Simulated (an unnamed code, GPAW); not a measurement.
**TiSeS (model structure) sheet: optical absorption**

Aim: how much light one layer of TiSeS (model structure) absorbs, and at which energies. The cell was made here by substitution or stacking, whether or not such a phase is known. The cell is first relaxed with the unnamed code.

Program: GPAW 26.7.0. Level of theory: DFT, revPBE, plane-wave PAW (GPAW data sets), scalar-relativistic, RPA, optical limit. Results are calculated unless marked as measured.

## 1. Starting point

The cell holds 3 atoms: 1 Se, 1 Ti and 1 S. Cell: a = 3.417 Å, b = 3.417 Å, c = 29.722 Å, α = 90.0°, β = 90.0°, γ = 120.0°. The Se of the upper face replaced by S in a single layer of TiSe2. Vacuum lies along c. The height across the vacuum is the one that the program set for its solve, not the one typed.

## 2. Relaxation

Spectra hang on bond lengths, so the cell is first brought to its minimum.

This step: DFT, revPBE, plane-wave PAW, default files, scalar-relativistic, relaxation (unnamed code).

input.yaml

```yaml
crystal:
  lattice:
    - [3.41666, 0.0, 0.0]
    - [-1.70833, 2.95891436, 0.0]
    - [0.0, 0.0, 19.0644416]
  atoms:
    - { symbol: Se, position: [0.66666667, 0.33333333, 0.4223419] }
    - { symbol: Ti, position: [0.33333333, 0.66666667, 0.5] }
    - { symbol: S, position: [0.0, 0.0, 0.5776581] }
  periodic: [true, true, false]
kpoints:
  mp_grid: { grid: [8, 8, 1] }
scf:
  occupations: { method: fermi_dirac, width: 0.05 }
hamiltonian:
  xc: revpbe
output:
  forces: true
  stress: true
relax:
  f_tol: 0.02
  max_steps: 50
  cell: {}
```

Run with:

```sh
$ dft run input.yaml --threads 1 --pin off --max-ram 4096MiB --backend cpu --events-out ev --progress --plain --runs-dir out
```

Numbers of over 12 decimals in the logs are rounded to 6 here.

The log of the run:

```text
Warning: crystal.periodic: the lattice vector that does not repeat stood 0.000° off the slab's normal, 19.064 Å along it as the deck builds it. The run solves the slab on a vector along the normal, 29.722 Å long, with every atom where it was (on the deck's vector they left 16.10 Å outside them, and the widest stretch free of ions among them is 1.48 Å). A fractional position that the run reports is one of the run's ce [...]
crystal.periodic: the lattice vector that does not repeat stood 0.000° off the slab's normal, 19.064 Å along it as the deck builds it. The run solves the slab on a vector along the normal, 29.722 Å long, with every atom where it was (on the deck's vector they left 16.10 Å outside them, and the widest stretch free of ions among them is 1.48 Å). A fractional position that the run reports is one of the run's cell, which [...]
Engine: dft, aarch64-unknown-linux-gnu
Pseudopotentials: kind: paw
Pseudopotential: Se, paw, valence charge 16, recommended cutoff 420 eV (normal), Se.paw
Pseudopotential: Ti, paw, valence charge 12, recommended cutoff 420 eV (normal), Ti.paw
Pseudopotential: S, paw, valence charge 6, recommended cutoff 420 eV (normal), S.paw
Functional definition: revPBE
  parameter kappa = 1.245
  parameter beta = 0.066725
  exchange = pbe_x(kappa = kappa, mu = beta*pi^2/3)
  correlation = pbe_c(beta = beta)
Crystal: 3 atoms, lattice volume = 300.478 Å³
Basis set: ecut = 420 eV, 5847 PW (Γ), exchange–correlation on 48×48×400 points (8 copies of the dense FFT grid, shifted against one another)
Bands: 21, of which v1, the nominal top of the filled ones, is band 17 counted from 1 (16 counted from 0)
Symmetry: 6 space group operations
Space group: P3m1 (ITA 156), of the structure as read, at distance tolerance 6.7e-5 Å
k-points: 10 of 64 (time reversal used)
Non-local potential: Se, projectors of the file, l = 0: 2, l = 1: 2, l = 2: 3, l = 3: 1
Non-local potential: Ti, projectors of the file, l = 0: 3, l = 1: 2, l = 2: 3, l = 3: 1
Non-local potential: S, projectors of the file, l = 0: 2, l = 1: 2, l = 2: 2
PAW form: soft (Blöchl's): semilocal exchange-correlation on the pseudo side does not see the compensation charge
PAW frozen core: Se, regenerated for the run's functional, and the local potential with it (the file was generated under x = pbe(κ = 0.804, μ = 0.219515), c = pbe(β = 0.066725))
PAW frozen core: Ti, regenerated for the run's functional, and the local potential with it (the file was generated under x = pbe(κ = 0.804, μ = 0.219515), c = pbe(β = 0.066725))
PAW frozen core: S, regenerated for the run's functional, and the local potential with it (the file was generated under x = pbe(κ = 0.804, μ = 0.219515), c = pbe(β = 0.066725))
PAW one-centre angular grid: Se, 590 points (default); XC on 64 Gauss nodes
PAW one-centre angular grid: Ti, 590 points (default); XC on 64 Gauss nodes
PAW one-centre angular grid: S, 110 points (default); XC on 64 Gauss nodes
Initial density: superposition of atomic densities (neutral atoms: chi_scale 0, normalization atom), corrected by the library's trained network
Initial wavefunctions: pseudopotential atomic-orbital guess
Functional: x = revpbe(κ = 1.245, μ = 0.219515), c = pbe(β = 0.066725)
SCF iter   1: F=—  HF=-8884.225476 eV  |F-HF|=—  |Δ(HF+E_count)|=         —  Δρ=1.65e-3  dr2=6.69e-2  ethr=1.77e-3  ⟨swp⟩=11.0  Hψ=1399  notcnv=0
preconditioner: auto → LDOS  [insulator: Δε(μ)=0.425 eV  Ē_g=6.999 eV  σ=0.050 eV  W_gap=0.54  n_scr=16 (ndim 8)  ℏωp=8.6 eV  f_vac=0.773  D(μ)=0.82/eV (n_scr^D=6)  ε∞_Penn≈2.5  β→1.0]
SCF iter   2: F=—  HF=-8884.241154 eV  |F-HF|=—  |Δ(HF+E_count)|=   1.57e-2  Δρ=2.84e-3  dr2=2.25e-1  ethr=1.97e-4  ⟨swp⟩=4.3  Hψ=495  notcnv=0  recentre
SCF iter   3: F=—  HF=-8884.221577 eV  |F-HF|=—  |Δ(HF+E_count)|=   1.96e-2  Δρ=5.39e-4  dr2=5.30e-3  ethr=1.97e-4  ⟨swp⟩=2.8  Hψ=320  notcnv=0
SCF iter   4: F=—  HF=-8884.221850 eV  |F-HF|=—  |Δ(HF+E_count)|=   2.73e-4  Δρ=1.08e-4  dr2=6.09e-5  ethr=1.56e-5  ⟨swp⟩=2.9  Hψ=322  notcnv=0
SCF iter   5: F=—  HF=-8884.221766 eV  |F-HF|=—  |Δ(HF+E_count)|=   8.40e-5  Δρ=5.21e-5  dr2=6.07e-6  ethr=1.79e-7  ⟨swp⟩=3.3  Hψ=454  notcnv=0
SCF iter   6: F=—  HF=-8884.221771 eV  |F-HF|=—  |Δ(HF+E_count)|=   5.53e-6  Δρ=3.43e-5  dr2=1.20e-5  ethr=1.78e-8  ⟨swp⟩=3.0  Hψ=449  notcnv=0
SCF iter   7: F=—  HF=-8884.221770 eV  |F-HF|=—  |Δ(HF+E_count)|=   1.52e-6  Δρ=7.40e-6  dr2=2.00e-7  ethr=1.78e-8  ⟨swp⟩=3.7  Hψ=449  notcnv=0
SCF iter   8: F=—  HF=-8884.221770 eV  |F-HF|=—  |Δ(HF+E_count)|=   2.47e-7  Δρ=6.53e-6  dr2=1.94e-7  ethr=2.94e-10  ⟨swp⟩=7.0  Hψ=965  notcnv=0
SCF iter   9: F=-8884.221770 eV  HF=-8884.221770 eV  |F-HF|=2.53e-8  |Δ(HF+E_count)|=   1.68e-8  Δρ=8.48e-7  dr2=1.87e-9  ethr=2.94e-10  ⟨swp⟩=4.3  Hψ=922  notcnv=0
SCF 1 converged in 9 iterations: F = -8884.221770 eV  dr2 = 1.87e-9
  greatest PAW one-centre occupation: 1.000 electrons in one spin orbital (limit 2), on the Se atom at site 0 (counted from 0), in its partial waves of l = 2
relax step   1: F+E_penalty+E_count = -8884.22176977 eV  Δ(F+E_penalty+E_count) = +0.000e0 eV  max|allowed force component| = 2.080e0 eV/Å  Δτ_max = 0.0000 Å  P = +3.697 N/m  Ω = 300.478 Å³  fix = [c, alpha, beta]  reactions: c +0.000 N/m  (9 SCF iters, dr2 threshold 1.00e-7 eV, accepted)
Crystal: 3 atoms, lattice volume = 312.347 Å³
Basis set: ecut = 420 eV, 6069 PW (Γ), exchange–correlation on 48×48×400 points (8 copies of the dense FFT grid, shifted against one another)
Initial density: handed on by an earlier stage of this run
Initial wavefunctions: those handed on with the density
iter 1 solved again at ethr=4.48e-4 eV; its pass at ethr=3.10e-3 eV (dr2=1.52e-1 eV) is discarded
SCF iter   1: F=—  HF=-8884.429856 eV  |F-HF|=—  |Δ(HF+E_count)|=         —  Δρ=4.31e-3  dr2=1.53e-1  ethr=4.48e-4  ⟨swp⟩=1.8  Hψ=1679  notcnv=0
preconditioner: auto → LDOS  [insulator: Δε(μ)=0.471 eV  Ē_g=6.821 eV  σ=0.050 eV  W_gap=0.58  n_scr=16 (ndim 8)  ℏωp=8.4 eV  f_vac=0.773  D(μ)=0.87/eV (n_scr^D=6)  ε∞_Penn≈2.5  β→1.0]
SCF iter   2: F=—  HF=-8884.509216 eV  |F-HF|=—  |Δ(HF+E_count)|=   7.94e-2  Δρ=8.15e-3  dr2=1.05e0  ethr=4.48e-4  ⟨swp⟩=4.7  Hψ=496  notcnv=0  recentre
SCF iter   3: F=—  HF=-8884.419042 eV  |F-HF|=—  |Δ(HF+E_count)|=   9.02e-2  Δρ=2.18e-3  dr2=4.17e-2  ethr=4.48e-4  ⟨swp⟩=3.6  Hψ=446  notcnv=0
SCF iter   4: F=—  HF=-8884.416243 eV  |F-HF|=—  |Δ(HF+E_count)|=   2.80e-3  Δρ=4.20e-4  dr2=2.82e-4  ethr=1.23e-4  ⟨swp⟩=2.8  Hψ=338  notcnv=0
SCF iter   5: F=—  HF=-8884.416171 eV  |F-HF|=—  |Δ(HF+E_count)|=   7.22e-5  Δρ=1.08e-4  dr2=1.36e-4  ethr=8.31e-7  ⟨swp⟩=3.6  Hψ=481  notcnv=0
SCF iter   6: F=—  HF=-8884.416160 eV  |F-HF|=—  |Δ(HF+E_count)|=   1.11e-5  Δρ=4.44e-5  dr2=7.99e-6  ethr=4.01e-7  ⟨swp⟩=2.9  Hψ=314  notcnv=0
SCF iter   7: F=—  HF=-8884.416167 eV  |F-HF|=—  |Δ(HF+E_count)|=   7.03e-6  Δρ=1.29e-5  dr2=5.26e-7  ethr=2.35e-8  ⟨swp⟩=3.5  Hψ=395  notcnv=0
SCF iter   8: F=-8884.416169 eV  HF=-8884.416169 eV  |F-HF|=2.81e-7  |Δ(HF+E_count)|=   1.55e-6  Δρ=4.02e-6  dr2=7.31e-8  ethr=8.82e-10  ⟨swp⟩=6.9  Hψ=902  notcnv=0
SCF 2 converged in 8 iterations: F = -8884.416169 eV  dr2 = 7.31e-8
relax step   2: F+E_penalty+E_count = -8884.41616897 eV  Δ(F+E_penalty+E_count) = -1.944e-1 eV  max|allowed force component| = 3.269e-1 eV/Å  Δτ_max = 0.0796 Å  P = +0.225 N/m  Ω = 312.347 Å³  energy of the carried Pulay correction = -1.833e-4 eV  fix = [c, alpha, beta]  reactions: c +0.000 N/m  (8 SCF iters, dr2 threshold 3.00e-7 eV, accepted)
Crystal: 3 atoms, lattice volume = 316.942 Å³
Basis set: ecut = 420 eV, 6153 PW (Γ), exchange–correlation on 48×48×400 points (8 copies of the dense FFT grid, shifted against one another)
iter 1 solved again at ethr=3.12e-5 eV; its pass at ethr=3.10e-3 eV (dr2=1.06e-2 eV) is discarded
SCF iter   1: F=—  HF=-8884.421950 eV  |F-HF|=—  |Δ(HF+E_count)|=         —  Δρ=1.21e-3  dr2=1.10e-2  ethr=3.12e-5  ⟨swp⟩=2.3  Hψ=1640  notcnv=0
preconditioner: auto → LDOS  [insulator: Δε(μ)=0.526 eV  Ē_g=6.747 eV  σ=0.050 eV  W_gap=0.61  n_scr=16 (ndim 8)  ℏωp=8.3 eV  f_vac=0.776  D(μ)=0.91/eV (n_scr^D=6)  ε∞_Penn≈2.5  β→1.0]
SCF iter   2: F=—  HF=-8884.421845 eV  |F-HF|=—  |Δ(HF+E_count)|=   1.05e-4  Δρ=8.02e-4  dr2=1.05e-2  ethr=3.12e-5  ⟨swp⟩=2.7  Hψ=368  notcnv=0
SCF iter   3: F=—  HF=-8884.420867 eV  |F-HF|=—  |Δ(HF+E_count)|=   9.78e-4  Δρ=2.17e-4  dr2=9.58e-4  ethr=3.09e-5  ⟨swp⟩=2.1  Hψ=296  notcnv=0
SCF iter   4: F=—  HF=-8884.420851 eV  |F-HF|=—  |Δ(HF+E_count)|=   1.60e-5  Δρ=1.76e-4  dr2=2.61e-4  ethr=2.82e-6  ⟨swp⟩=2.6  Hψ=307  notcnv=0
SCF iter   5: F=—  HF=-8884.420744 eV  |F-HF|=—  |Δ(HF+E_count)|=   1.06e-4  Δρ=5.55e-5  dr2=2.47e-5  ethr=7.69e-7  ⟨swp⟩=2.0  Hψ=235  notcnv=0
SCF iter   6: F=-8884.420749 eV  HF=-8884.420748 eV  |F-HF|=1.34e-6  |Δ(HF+E_count)|=   3.60e-6  Δρ=1.12e-5  dr2=2.46e-7  ethr=8.82e-10  ⟨swp⟩=6.2  Hψ=1181  notcnv=0
SCF 3 converged in 6 iterations: F = -8884.420749 eV  dr2 = 2.46e-7
relax step   3: F+E_penalty+E_count = -8884.42074941 eV  Δ(F+E_penalty+E_count) = -4.580e-3 eV  max|allowed force component| = 1.547e-1 eV/Å  Δτ_max = 0.0419 Å  P = +0.151 N/m  Ω = 316.942 Å³  energy of the carried Pulay correction = -2.524e-4 eV  fix = [c, alpha, beta]  reactions: c +0.000 N/m  (6 SCF iters, dr2 threshold 3.00e-7 eV, accepted)
[...]
relax step   4: F+E_penalty+E_count = -8884.42280788 eV  Δ(F+E_penalty+E_count) = -2.058e-3 eV  max|allowed force component| = 6.855e-3 eV/Å  Δτ_max = 0.0160 Å  P = +0.026 N/m  Ω = 315.687 Å³  energy of the carried Pulay correction = -2.336e-4 eV  fix = [c, alpha, beta]  reactions: c +0.000 N/m  (5 SCF iters, dr2 threshold 3.00e-7 eV, accepted)
Initial wavefunctions: pseudopotential atomic-orbital guess (no wavefunctions were taken with the density)
iter 1 solved again at ethr=8.24e-7 eV; its pass at ethr=3.10e-3 eV (dr2=2.80e-4 eV) is discarded
SCF iter   1: F=—  HF=-8884.412837 eV  |F-HF|=—  |Δ(HF+E_count)|=         —  Δρ=2.45e-4  dr2=9.00e-6  ethr=8.24e-7  ⟨swp⟩=5.2  Hψ=2129  notcnv=0
preconditioner: auto → LDOS  [insulator: Δε(μ)=0.477 eV  Ē_g=6.751 eV  σ=0.050 eV  W_gap=0.60  n_scr=16 (ndim 8)  ℏωp=8.4 eV  f_vac=0.774  D(μ)=0.89/eV (n_scr^D=6)  ε∞_Penn≈2.5  β→1.0]
SCF iter   2: F=—  HF=-8884.423028 eV  |F-HF|=—  |Δ(HF+E_count)|=   1.02e-2  Δρ=2.08e-5  dr2=1.58e-5  ethr=2.65e-8  ⟨swp⟩=5.0  Hψ=547  notcnv=0
SCF iter   3: F=—  HF=-8884.423020 eV  |F-HF|=—  |Δ(HF+E_count)|=   8.14e-6  Δρ=1.72e-5  dr2=4.79e-6  ethr=2.65e-8  ⟨swp⟩=3.0  Hψ=348  notcnv=0
SCF iter   4: F=—  HF=-8884.422990 eV  |F-HF|=—  |Δ(HF+E_count)|=   2.93e-5  Δρ=1.36e-5  dr2=2.94e-6  ethr=1.41e-8  ⟨swp⟩=2.6  Hψ=287  notcnv=0
SCF iter   5: F=—  HF=-8884.422991 eV  |F-HF|=—  |Δ(HF+E_count)|=   1.06e-6  Δρ=7.65e-6  dr2=3.21e-7  ethr=8.64e-9  ⟨swp⟩=2.5  Hψ=286  notcnv=0
SCF iter   6: F=—  HF=-8884.422995 eV  |F-HF|=—  |Δ(HF+E_count)|=   3.94e-6  Δρ=2.34e-6  dr2=3.48e-8  ethr=9.45e-10  ⟨swp⟩=3.0  Hψ=332  notcnv=0
SCF iter   7: F=—  HF=-8884.422997 eV  |F-HF|=—  |Δ(HF+E_count)|=   1.69e-6  Δρ=7.62e-7  dr2=3.33e-9  ethr=1.02e-10  ⟨swp⟩=3.1  Hψ=416  notcnv=0
SCF iter   8: F=—  HF=-8884.422997 eV  |F-HF|=—  |Δ(HF+E_count)|=   2.12e-7  Δρ=1.16e-7  dr2=7.14e-11  ethr=9.80e-12  ⟨swp⟩=3.2  Hψ=348  notcnv=0
SCF iter   9: F=-8884.422997 eV  HF=-8884.422997 eV  |F-HF|=1.47e-8  |Δ(HF+E_count)|=   3.74e-9  Δρ=5.46e-8  dr2=8.47e-12  ethr=1.00e-12  ⟨swp⟩=9.9  Hψ=1260  notcnv=0
SCF 5 converged in 9 iterations: F = -8884.422997 eV  dr2 = 8.47e-12
relax step   5: F+E_penalty+E_count = -8884.42299723 eV  Δ(F+E_penalty+E_count) = -1.893e-4 eV  max|allowed force component| = 6.724e-3 eV/Å  Δτ_max = 0.0000 Å  P = +0.024 N/m  Ω = 315.687 Å³  fix = [c, alpha, beta]  reactions: c +0.000 N/m  stress off target by 2.39e-2 N/m on what of the cell is left free  SCF on the basis re-selected at this cell (its energy is not comparable with the rows above)  (9 SCF iters)
basis re-selected at this cell: Δ(F+E_penalty+E_count) = -1.893e-4 eV, ΔP = -0.002 N/m vs the last step (what re-selecting the basis moved, of the pressure what is left beyond the Pulay correction that the steps carried, after the strain that the cell walked since its last selection, with what the two solves' SCF thresholds leave and, on support functions, any second-order correction that the steps lacked; it is no m [...]
SCF converged after 9 iterations
Free energy (F): -8884.422997 eV
Harris-Foulkes:  -8884.422997 eV  (|F-HF|=1.47e-8)
Internal energy: -8884.415912 eV  (E = F + TS)
E sigma→0 (E₀):  -8884.419454 eV
Entropy (-TS):   -0.007086 eV (-2.362 meV/atom)
Fermi energy:    -5.360744 eV
--- Per-component energies (eV) ---
  E_band       = -1057.813426
  E_kinetic    = 495.538144
  E_local      = -62696.274452  (includes V_loc(G=0)·N_el)
  E_nonlocal   = -563.455826
  E_hartree    = 30983.328013
  E_xc         = -299.459737
  E_vxc        = -307.644084  (∫ρ·V_xc dr)
  E_paw        = -3567.022973  (= ΣΔE_a)
  E_vpaw       = 47.367104  (= ΣTr[D̂ρ^β])
  E_aug_tail   = -0.000479  (compensation charges beyond the density's cutoff)
  E_ewald      = 26763.194137
  E_core_change = -0.262739  (= ΣΔE_core)
  E_smearing   = -0.007086  (= −TS)
  E_closure    = -0.000000  (closes the sum)
  Σ components = -8884.422997   (vs F -8884.422997, Δ=0.00e0)
--- Forces (eV/Å), atoms counted from 1 ---
  atom   1  Se     0.00000000    -0.00000000    -0.00517887
  atom   2  Ti     0.00000000     0.00000000    -0.00154442
  atom   3  S      0.00000000     0.00000000     0.00672466
  max |Σ_I F_I| component: 1.38e-6 eV/Å
--- 2D stress c σ (N/m, compression-positive) ---
        0.023850      -0.000000      -0.000000
       -0.000000       0.023850       0.000000
       -0.000000       0.000000       0.000000
  P = ½ c Tr σ = 0.0239 N/m
--- Relaxed structure (4 steps of the walk, 4 accepted, 1 SCFs on fresh bases) ---
  F+E_penalty+E_count = -8884.42299723 eV   max|allowed force component| = 6.724e-3 eV/Å   (the final SCF, on the basis selected at the relaxed cell)
  cell:  # Å, volume = 315.6873 Å³
    - [3.502063, 0.0, 0]
    - [-1.751032, 3.032876, 0]
    - [0, 0, 29.722033]
  atoms:
    - { symbol: Se, position: [0.666667, 0.333333, 0.269102] }
    - { symbol: Ti, position: [0.333333, 0.666667, 0.323964] }
    - { symbol: S, position: [0, 0.0, 0.369070] }
```

Run time: 32 s. Hardware: 1 thread of Arm Neoverse V1, shared host; peak memory 0.46 GiB.

With the open boundary the program solves in a cell lengthened to 29.7 Å along the normal; volumes below are of that cell.

Step by step:

| step | energy less that of the first step (eV) | largest force component (eV/Å) | volume (Å³) |
| --- | --- | --- | --- |
| 1 | 0.0000 | 2.0797 | 300.48 |
| 2 | -0.1944 | 0.3269 | 312.35 |
| 3 | -0.1990 | 0.1547 | 316.94 |
| 4 | -0.2010 | 0.0069 | 315.69 |
| 5* | -0.2012 | 0.0067 | 315.69 |

Relaxation steps marked * repeat the geometry before them on a plane-wave basis chosen anew for their cell, so energy and pressure can jump there.

Forces are held to the 6 operations that the run works with; a distortion that breaks them can't arise in this run.

| cell as run | before | after | change |
| --- | --- | --- | --- |
| a (Å) | 3.417 | 3.502 | +2.5 % |
| b (Å) | 3.417 | 3.502 | +2.5 % |

The atoms that moved most (Å, along periodic axes as changes of fractional coordinates times the final cell, across vacuum about the mean position):

| atom | dx | dy | dz | length |
| --- | --- | --- | --- | --- |
| Ti2 | 0.000 | 0.000 | 0.097 | 0.097 |
| Se1 | 0.000 | 0.000 | -0.053 | 0.053 |
| S3 | 0.000 | 0.000 | -0.043 | 0.043 |

Final coordinates:

```xyz
3
Lattice="3.5021 0.0000 0.0000 -1.7510 3.0329 0.0000 0.0000 0.0000 29.7220" Properties=species:S:1:pos:R:3
Se    1.7510    1.0110    7.9983
Ti    0.0000    2.0219    9.6289
S     0.0000    0.0000   10.9695
```

The relaxation ends with a largest force component of 0.0067 eV/Å.

(Continued in part 2 of 2.)

[Machine, clock and banner lines and Python warnings are left out of the logs.]

[Logs are printed without paths, hosts, clocks, repeated set-up lines and the standing remarks that a program may print on its own settings, such as how far it seeks lower states.]

[Hosts, paths, dates, database ids (printed as entryN), source tags and the programs' standing remarks are cut or masked in the printed files.]
